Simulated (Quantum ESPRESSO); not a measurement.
# Carriers in SrO, part 4 of 5

Aim: where do the bands of SrO have their extrema, how heavy are electrons and holes, and what Seebeck coefficient follows?

Quantum ESPRESSO 7.5; DFT LDA, scalar-relativistic, plane waves, PseudoDojo norm-conserving pseudopotentials.

So far, gap on the ground-state mesh (eV): step 2 (a first look on a coarse mesh) 2.47; step 3 (relaxation) 2.65. The relaxed cell has a = 4.187, c = 5.046 Å (conventional setting).

**5. Bands over the whole zone**

Transport needs the bands over the whole zone. They are solved at fixed density on 18×18×12 points, with empty bands.

nscf.in

```
 &control
  verbosity = 'high'
    calculation='nscf',
    prefix='x',
    outdir='./tmp',
    pseudo_dir='./pseudo',
 /
 &system
  nbnd = 26
    ibrav=0,
    nat=4,
    ntyp=2,
    ecutwfc=84.0,
    occupations='fixed',
 /
 &electrons
  diago_full_acc = .true.
  diago_thr_init = 1.0d-9
    conv_thr=1.0d-12,
    mixing_beta=0.7,
    electron_maxstep=100,
 /
ATOMIC_SPECIES
 Sr     87.6200  Sr.upf
 O      15.9990  O.upf
CELL_PARAMETERS angstrom
     4.186757247    0.000000000    0.000000000
    -2.093378623    3.625838136    0.000000000
     0.000000000    0.000000000    5.046337504
ATOMIC_POSITIONS crystal
 Sr     0.333333333   0.666666667   0.937500000
 Sr     0.666666667   0.333333333   0.437500000
 O      0.333333333   0.666666667   0.437500000
 O      0.666666667   0.333333333   0.937500000
K_POINTS automatic
 18 18 12 0 0 0
```

Launch:

```
$ OMP_NUM_THREADS=1 mpirun -n 4 pw.x -nk 4 -in nscf.in > nscf.out
```

The program printed:

```text
[banner, memory and clock lines left out]
Program PWSCF v.7.5

     Atomic positions and unit cell read from directory:
     ./tmp/x.save/

     Message from routine setup:
     using ibrav=0 with symmetry is DISCOURAGED, use correct ibrav instead

     G-vector sticks info

     bravais-lattice index     =            0
     lattice parameter (alat)  =       7.9118  a.u.
     unit-cell volume          =     516.9626 (a.u.)^3
     number of atoms/cell      =            4
     number of atomic types    =            2
     number of electrons       =        32.00
     number of Kohn-Sham states=           26
     kinetic-energy cutoff     =      84.0000  Ry
     charge density cutoff     =     336.0000  Ry
     Exchange-correlation= SLA  PW   NOGX NOGC
                           (   1   4   0   0   0   0   0)

     celldm(1)=   7.911825  celldm(2)=   0.000000  celldm(3)=   0.000000
     celldm(4)=   0.000000  celldm(5)=   0.000000  celldm(6)=   0.000000

     crystal axes: (cart. coord. in units of alat)
               a(1) = (   1.000000   0.000000   0.000000 )
               a(2) = (  -0.500000   0.866025   0.000000 )
               a(3) = (   0.000000   0.000000   1.205309 )

     reciprocal axes: (cart. coord. in units 2 pi/alat)
               b(1) = (  1.000000  0.577350 -0.000000 )
               b(2) = (  0.000000  1.154701  0.000000 )
               b(3) = (  0.000000 -0.000000  0.829663 )

     PseudoPot. # 1 for Sr read from file:
     ./pseudo/Sr.upf
     Pseudo is Norm-conserving + core correction, Zval = 10.0
     Using radial grid of 1812 points,  6 beta functions with:
                l(1) =   0
                l(2) =   0
                l(3) =   1
                l(4) =   1
                l(5) =   2
                l(6) =   2

     PseudoPot. # 2 for O  read from file:
     ./pseudo/O.upf
     Pseudo is Norm-conserving + core correction, Zval =  6.0
     Using radial grid of  926 points,  5 beta functions with:
                l(1) =   0
                l(2) =   0
                l(3) =   1
                l(4) =   1
                l(5) =   2

     atomic species   valence    mass     pseudopotential
     Sr               10.00    87.62000     Sr( 1.00)
     O                 6.00    15.99900     O ( 1.00)

     12 Sym. Ops. (no inversion) found ( 6 have fractional translation)

   Cartesian axes

     site n.     atom                  positions (alat units)
         1        Sr     tau(   1) = (  -0.0000000   0.5773503   1.1299775  )
         2        Sr     tau(   2) = (   0.5000000   0.2886751   0.5273228  )
         3        O      tau(   3) = (  -0.0000000   0.5773503   0.5273228  )
         4        O      tau(   4) = (   0.5000000   0.2886751   1.1299775  )

   Crystallographic axes

     site n.     atom                  positions (cryst. coord.)
         1        Sr     tau(   1) = (  0.3333333  0.6666667  0.9375000  )
         2        Sr     tau(   2) = (  0.6666667  0.3333333  0.4375000  )
         3        O      tau(   3) = (  0.3333333  0.6666667  0.4375000  )
         4        O      tau(   4) = (  0.6666667  0.3333333  0.9375000  )

     number of k points=   259
                       cart. coord. in units 2pi/alat
        k(    1) = (   0.0000000   0.0000000   0.0000000), wk =   0.0005144
        k(    2) = (   0.0000000   0.0000000   0.0691385), wk =   0.0010288
        k(    3) = (   0.0000000   0.0000000   0.1382771), wk =   0.0010288
        k(    4) = (   0.0000000   0.0000000   0.2074156), wk =   0.0010288
        k(    5) = (   0.0000000   0.0000000   0.2765542), wk =   0.0010288
        k(    6) = (   0.0000000   0.0000000   0.3456927), wk =   0.0010288
        [...]

                       cryst. coord.
        k(    1) = (   0.0000000   0.0000000   0.0000000), wk =   0.0005144
        k(    2) = (   0.0000000   0.0000000   0.0833333), wk =   0.0010288
        k(    3) = (   0.0000000   0.0000000   0.1666667), wk =   0.0010288
        k(    4) = (   0.0000000   0.0000000   0.2500000), wk =   0.0010288
        k(    5) = (   0.0000000   0.0000000   0.3333333), wk =   0.0010288
        k(    6) = (   0.0000000   0.0000000   0.4166667), wk =   0.0010288
        [...]

     Dense  grid:    53707 G-vectors     FFT dimensions: (  48,  48,  60)

     Dynamical RAM for                 wfc:       2.67 MB

     Dynamical RAM for     wfc (w. buffer):       2.67 MB

     Dynamical RAM for           str. fact:       1.64 MB

     Dynamical RAM for           local pot:       0.00 MB

     Dynamical RAM for          nlocal pot:       6.36 MB

     Dynamical RAM for                qrad:       2.94 MB

     Dynamical RAM for          rho,v,vnew:       5.62 MB

     Dynamical RAM for           G-vectors:       3.48 MB

     Dynamical RAM for          h,s,v(r/c):       0.12 MB

     Dynamical RAM for          <psi|beta>:       0.02 MB

     Dynamical RAM for                 psi:       5.33 MB

     Dynamical RAM for                hpsi:       5.33 MB

     Dynamical RAM for      wfcinit/wfcrot:       5.35 MB

     The potential is recalculated from file :
     ./tmp/x.save/charge-density

     Starting wfcs are   18 randomized atomic wfcs +    8 random wfcs

     Band Structure Calculation
     Davidson diagonalization with overlap

     Computing kpt #:     1  of    65 on this pool

     Computing kpt #:     2  of    65 on this pool

     Computing kpt #:     3  of    65 on this pool

     Computing kpt #:     4  of    65 on this pool

     Computing kpt #:     5  of    65 on this pool

     Computing kpt #:     6  of    65 on this pool

     Computing kpt #:     7  of    65 on this pool

     Computing kpt #:     8  of    65 on this pool

     Computing kpt #:     9  of    65 on this pool

     Computing kpt #:    10  of    65 on this pool

     Computing kpt #:    11  of    65 on this pool

     Computing kpt #:    12  of    65 on this pool

     Computing kpt #:    13  of    65 on this pool

     Computing kpt #:    14  of    65 on this pool

     Computing kpt #:    15  of    65 on this pool

     Computing kpt #:    16  of    65 on this pool

[...]
Computing kpt #:    58  of    65 on this pool

     Computing kpt #:    59  of    65 on this pool

     Computing kpt #:    60  of    65 on this pool

     Computing kpt #:    61  of    65 on this pool

     Computing kpt #:    62  of    65 on this pool

     Computing kpt #:    63  of    65 on this pool

     Computing kpt #:    64  of    65 on this pool

     Computing kpt #:    65  of    65 on this pool

     ethr =  1.00E-09,  avg # of iterations = 34.7

     End of band structure calculation

          k = 0.0000 0.0000 0.0000 (  6723 PWs)   bands (ev):

   -25.6753 -25.4517  -8.5013  -8.4701  -8.3912  -7.8775  -7.8775  -7.5040
    -7.5040  -7.2777   5.0811   5.0811   5.3268   5.3268   6.0503   6.2436
     8.8978  12.4355  12.4355  13.6482  14.5863  15.1482  15.1482  15.3157
    15.3564  15.3564

          k = 0.0000 0.0000 0.0691 (  6735 PWs)   bands (ev):

   -25.6715 -25.4555  -8.7426  -8.5487  -8.1135  -7.8711  -7.8711  -7.5103
    -7.5103  -7.1971   5.0752   5.0752   5.3138   5.3138   5.9770   6.1205
     8.9795  12.5143  12.5143  13.3844  14.7388  15.1706  15.1706  15.3184
    15.3184  15.5683

          k = 0.0000 0.0000 0.1383 (  6718 PWs)   bands (ev):

   -25.6602 -25.4665  -8.9821  -8.7283  -7.8525  -7.8525  -7.7688  -7.5289
    -7.5289  -7.0161   5.0604   5.0604   5.2774   5.2774   5.7780   5.8174
     9.1885  12.7422  12.7422  12.8422  15.1604  15.2174  15.2174  15.2404
    15.2404  16.0765

          k = 0.0000 0.0000 0.2074 (  6730 PWs)   bands (ev):

   -25.6423 -25.4841  -9.1646  -8.9295  -7.8228  -7.8228  -7.5585  -7.5585
    -7.4262  -6.8264   5.0442   5.0442   5.2247   5.2247   5.4600   5.5066
     9.4718  12.2446  13.0938  13.0938  15.0728  15.0728  15.3672  15.3672
    15.7567  16.6067

     [... levels at further points cut ...]
          k = 0.3333 0.5774-0.4148 (  6690 PWs)   bands (ev):

   -25.5328 -25.5328 -10.1582 -10.1582  -7.9157  -7.9157  -7.3323  -7.3323
    -5.9522  -5.9522   4.5222   4.5222   5.3140   5.3140   5.9037   5.9037
    10.5589  10.5589  14.0051  14.0051  14.4058  14.4058  15.9755  15.9755
    17.1719  17.1719

     highest occupied, lowest unoccupied level (ev):     6.2436    8.8978

     XML data file, pseudopotentials, collected wavefunctions
```

The job ended after 1.9 min (4 MPI ranks of Arm Neoverse V2, shared host; peak memory 0.08 GiB; 7.6 min of CPU time).

Numbers from this step:

* gap on the band mesh: 2.654 eV

**6. Bands along a path**

Eigenvalues along a path through the zone show the dispersion between the points of the mesh.

A path through the symmetry points, for the eye.

bands.in, as its differences from nscf.in of step 5:

```diff
@@ -2,3 +2,3 @@
   verbosity = 'high'
-    calculation='nscf',
+    calculation='bands',
     prefix='x',
@@ -34,3 +34,12 @@
  O      0.666666667   0.333333333   0.937500000
-K_POINTS automatic
- 18 18 12 0 0 0
+K_POINTS crystal
+ 75
+   0.000000000  0.000000000  0.000000000 1
+   0.062500000  0.000000000  0.000000000 1
+   0.125000000  0.000000000  0.000000000 1
+   0.187500000  0.000000000  0.000000000 1
+   0.250000000  0.000000000  0.000000000 1
+   0.312500000  0.000000000  0.000000000 1
+   0.375000000  0.000000000  0.000000000 1
+   0.437500000  0.000000000  0.000000000 1
+      [... 67 more points cut here ...]
```

Launch:

```
$ OMP_NUM_THREADS=1 mpirun -n 4 pw.x -nk 4 -in bands.in > bands.out
```

The program printed:

```text
[banner, memory and clock lines left out]
Program PWSCF v.7.5

     Atomic positions and unit cell read from directory:
     ./tmp/x.save/

     Message from routine setup:
     using ibrav=0 with symmetry is DISCOURAGED, use correct ibrav instead

     G-vector sticks info

     bravais-lattice index     =            0
     lattice parameter (alat)  =       7.9118  a.u.
     unit-cell volume          =     516.9626 (a.u.)^3
     number of atoms/cell      =            4
     number of atomic types    =            2
     number of electrons       =        32.00
     number of Kohn-Sham states=           26
     kinetic-energy cutoff     =      84.0000  Ry
     charge density cutoff     =     336.0000  Ry
     Exchange-correlation= SLA  PW   NOGX NOGC
                           (   1   4   0   0   0   0   0)

     celldm(1)=   7.911825  celldm(2)=   0.000000  celldm(3)=   0.000000
     celldm(4)=   0.000000  celldm(5)=   0.000000  celldm(6)=   0.000000

     crystal axes: (cart. coord. in units of alat)
               a(1) = (   1.000000   0.000000   0.000000 )
               a(2) = (  -0.500000   0.866025   0.000000 )
               a(3) = (   0.000000   0.000000   1.205309 )

     reciprocal axes: (cart. coord. in units 2 pi/alat)
               b(1) = (  1.000000  0.577350 -0.000000 )
               b(2) = (  0.000000  1.154701  0.000000 )
               b(3) = (  0.000000 -0.000000  0.829663 )

     PseudoPot. # 1 for Sr read from file:
     ./pseudo/Sr.upf
     Pseudo is Norm-conserving + core correction, Zval = 10.0
     Using radial grid of 1812 points,  6 beta functions with:
                l(1) =   0
                l(2) =   0
                l(3) =   1
                l(4) =   1
                l(5) =   2
                l(6) =   2

     PseudoPot. # 2 for O  read from file:
     ./pseudo/O.upf
     Pseudo is Norm-conserving + core correction, Zval =  6.0
     Using radial grid of  926 points,  5 beta functions with:
                l(1) =   0
                l(2) =   0
                l(3) =   1
                l(4) =   1
                l(5) =   2

     atomic species   valence    mass     pseudopotential
     Sr               10.00    87.62000     Sr( 1.00)
     O                 6.00    15.99900     O ( 1.00)

     12 Sym. Ops. (no inversion) found ( 6 have fractional translation)

   Cartesian axes

     site n.     atom                  positions (alat units)
         1        Sr     tau(   1) = (  -0.0000000   0.5773503   1.1299775  )
         2        Sr     tau(   2) = (   0.5000000   0.2886751   0.5273228  )
         3        O      tau(   3) = (  -0.0000000   0.5773503   0.5273228  )
         4        O      tau(   4) = (   0.5000000   0.2886751   1.1299775  )

   Crystallographic axes

     site n.     atom                  positions (cryst. coord.)
         1        Sr     tau(   1) = (  0.3333333  0.6666667  0.9375000  )
         2        Sr     tau(   2) = (  0.6666667  0.3333333  0.4375000  )
         3        O      tau(   3) = (  0.3333333  0.6666667  0.4375000  )
         4        O      tau(   4) = (  0.6666667  0.3333333  0.9375000  )

     number of k points=    75
                       cart. coord. in units 2pi/alat
        k(    1) = (   0.0000000   0.0000000   0.0000000), wk =   0.0266667
        k(    2) = (   0.0625000   0.0360844   0.0000000), wk =   0.0266667
        k(    3) = (   0.1250000   0.0721688   0.0000000), wk =   0.0266667
        k(    4) = (   0.1875000   0.1082532   0.0000000), wk =   0.0266667
        k(    5) = (   0.2500000   0.1443376   0.0000000), wk =   0.0266667
        k(    6) = (   0.3125000   0.1804220   0.0000000), wk =   0.0266667
        [...]

                       cryst. coord.
        k(    1) = (   0.0000000   0.0000000   0.0000000), wk =   0.0266667
        k(    2) = (   0.0625000  -0.0000000   0.0000000), wk =   0.0266667
        k(    3) = (   0.1250000  -0.0000000   0.0000000), wk =   0.0266667
        k(    4) = (   0.1875000  -0.0000000   0.0000000), wk =   0.0266667
        k(    5) = (   0.2500000  -0.0000000   0.0000000), wk =   0.0266667
        k(    6) = (   0.3125000  -0.0000000   0.0000000), wk =   0.0266667
        [...]

     Dense  grid:    53707 G-vectors     FFT dimensions: (  48,  48,  60)

     Dynamical RAM for                 wfc:       2.67 MB

     Dynamical RAM for     wfc (w. buffer):       2.67 MB

     Dynamical RAM for           str. fact:       1.64 MB

     Dynamical RAM for           local pot:       0.00 MB

     Dynamical RAM for          nlocal pot:       6.36 MB

     Dynamical RAM for                qrad:       2.94 MB

     Dynamical RAM for          rho,v,vnew:       5.62 MB

     Dynamical RAM for           G-vectors:       3.48 MB

     Dynamical RAM for          h,s,v(r/c):       0.12 MB

     Dynamical RAM for          <psi|beta>:       0.02 MB

     Dynamical RAM for                 psi:       5.33 MB

     Dynamical RAM for                hpsi:       5.33 MB

     Dynamical RAM for      wfcinit/wfcrot:       5.35 MB

     The potential is recalculated from file :
     ./tmp/x.save/charge-density

     Starting wfcs are   18 randomized atomic wfcs +    8 random wfcs

     Band Structure Calculation
     Davidson diagonalization with overlap

     Computing kpt #:     1  of    19 on this pool

     Computing kpt #:     2  of    19 on this pool

     Computing kpt #:     3  of    19 on this pool

     Computing kpt #:     4  of    19 on this pool

     Computing kpt #:     5  of    19 on this pool

     Computing kpt #:     6  of    19 on this pool

     Computing kpt #:     7  of    19 on this pool

     Computing kpt #:     8  of    19 on this pool

     Computing kpt #:     9  of    19 on this pool

     Computing kpt #:    10  of    19 on this pool

     Computing kpt #:    11  of    19 on this pool

     Computing kpt #:    12  of    19 on this pool

     Computing kpt #:    13  of    19 on this pool

     Computing kpt #:    14  of    19 on this pool

     Computing kpt #:    15  of    19 on this pool

     Computing kpt #:    16  of    19 on this pool

     Computing kpt #:    17  of    19 on this pool

     Computing kpt #:    18  of    19 on this pool

     Computing kpt #:    19  of    19 on this pool

     ethr =  1.00E-09,  avg # of iterations = 32.7

     End of band structure calculation

          k = 0.0000 0.0000 0.0000 (  6723 PWs)   bands (ev):

   -25.6753 -25.4517  -8.5013  -8.4701  -8.3912  -7.8775  -7.8775  -7.5040
    -7.5040  -7.2777   5.0811   5.0811   5.3268   5.3268   6.0503   6.2436
     8.8978  12.4355  12.4355  13.6482  14.5863  15.1482  15.1482  15.3157
    15.3564  15.3564

          k = 0.0625 0.0361 0.0000 (  6710 PWs)   bands (ev):

   -25.6725 -25.4527  -8.6243  -8.5594  -8.3813  -7.8851  -7.7493  -7.5033
    -7.4124  -7.2868   5.0503   5.1109   5.3220   5.3498   6.0449   6.2324
     9.0203  12.3667  12.4147  13.7312  14.5707  14.6916  15.0510  15.1337
    15.4631  16.1422

          k = 0.1250 0.0722 0.0000 (  6714 PWs)   bands (ev):

   -25.6642 -25.4556  -8.8568  -8.7576  -8.3522  -7.9063  -7.5020  -7.5019
    -7.3136  -7.2078   4.9793   5.1967   5.3108   5.4158   6.0297   6.2005
     9.3559  12.1920  12.3135  13.9646  14.2963  14.3783  14.9579  15.0892
    15.7474  16.5900

          k = 0.1875 0.1083 0.0000 (  6704 PWs)   bands (ev):

   -25.6512 -25.4605  -9.0950  -8.9808  -8.3054  -7.9366  -7.5009  -7.3568
    -7.2431  -6.9752   4.9115   5.3010   5.3286   5.5161   6.0076   6.1534
     9.8240  11.9710  12.0825  13.9234  14.2116  14.3118  15.0141  15.0685
    16.1357  16.1642

     [... levels at further points cut ...]
          k = 0.3333 0.5774 0.0000 (  6732 PWs)   bands (ev):

   -25.5355 -25.5355  -9.7158  -9.7158  -8.2311  -7.8219  -7.8219  -7.5793
    -6.2430  -6.2430   5.2492   5.2492   5.9278   5.9350   5.9350   6.2076
     9.8135   9.8431  13.7284  13.8403  13.8403  14.7639  14.7639  16.1145
    16.1145  17.5132

     XML data file, pseudopotentials, collected wavefunctions
```

It took 32 s on 4 MPI ranks; peak memory 0.09 GiB.

The electronic bands at the labelled points (eV, zero at the Fermi or highest occupied level of the dense run; v1 is the highest filled band, c1 the lowest empty one):

```tsv
point	v4	v3	v2	v1	c1	c2	c3	c4
Γ	-0.92	-0.92	-0.19	0.00	2.65	6.19	6.19	7.41
halfway	-0.75	-0.61	-0.26	-0.14	4.06	5.51	5.53	7.23
M	-0.32	-0.30	-0.28	-0.28	4.27	4.79	5.05	7.49
halfway	-0.31	-0.30	-0.30	-0.15	3.92	3.92	6.33	7.61
K	-0.32	-0.31	-0.31	-0.04	3.57	3.60	7.49	7.60
halfway	-0.60	-0.53	-0.27	-0.18	4.25	4.75	6.27	6.99
Γ	-0.92	-0.92	-0.19	0.00	2.65	6.19	6.19	7.41
halfway	-1.02	-1.02	-0.78	-0.74	3.23	6.00	6.85	6.85
A	-1.18	-1.18	-1.18	-1.18	4.39	4.39	8.11	8.11
halfway	-1.05	-1.05	-0.81	-0.81	5.23	5.23	7.83	7.83
L	-0.97	-0.97	-0.42	-0.42	4.94	4.94	7.57	7.57
halfway	-0.96	-0.96	-0.38	-0.38	4.60	4.60	7.78	7.78
H	-0.93	-0.93	-0.34	-0.34	4.32	4.32	7.76	7.76
halfway	-1.04	-1.04	-0.71	-0.71	5.21	5.21	7.78	7.78
A	-1.18	-1.18	-1.18	-1.18	4.39	4.39	8.11	8.11
jump to L	-0.97	-0.97	-0.42	-0.42	4.94	4.94	7.57	7.57
halfway	-0.77	-0.72	-0.35	-0.35	4.48	5.03	5.79	7.86
M	-0.32	-0.30	-0.28	-0.28	4.27	4.79	5.05	7.49
jump to H	-0.93	-0.93	-0.34	-0.34	4.32	4.32	7.76	7.76
halfway	-0.75	-0.75	-0.34	-0.19	3.83	4.09	7.11	7.87
K	-0.32	-0.31	-0.31	-0.04	3.57	3.60	7.49	7.60
```

On this path the gap is direct, 2.65 eV, with the valence top at Γ and the conduction bottom at Γ.

[end of part 4 of 5]

[Launcher and loader lines and one remark on files are left out of these logs.]

[Logs are printed without paths, hosts, clocks, repeated set-up lines and the standing remarks that a program may print on its own settings, such as how far it seeks lower states.]

[Hosts, paths, dates, database ids (printed as entryN), source tags and the programs' standing remarks are cut or masked in the printed files.]
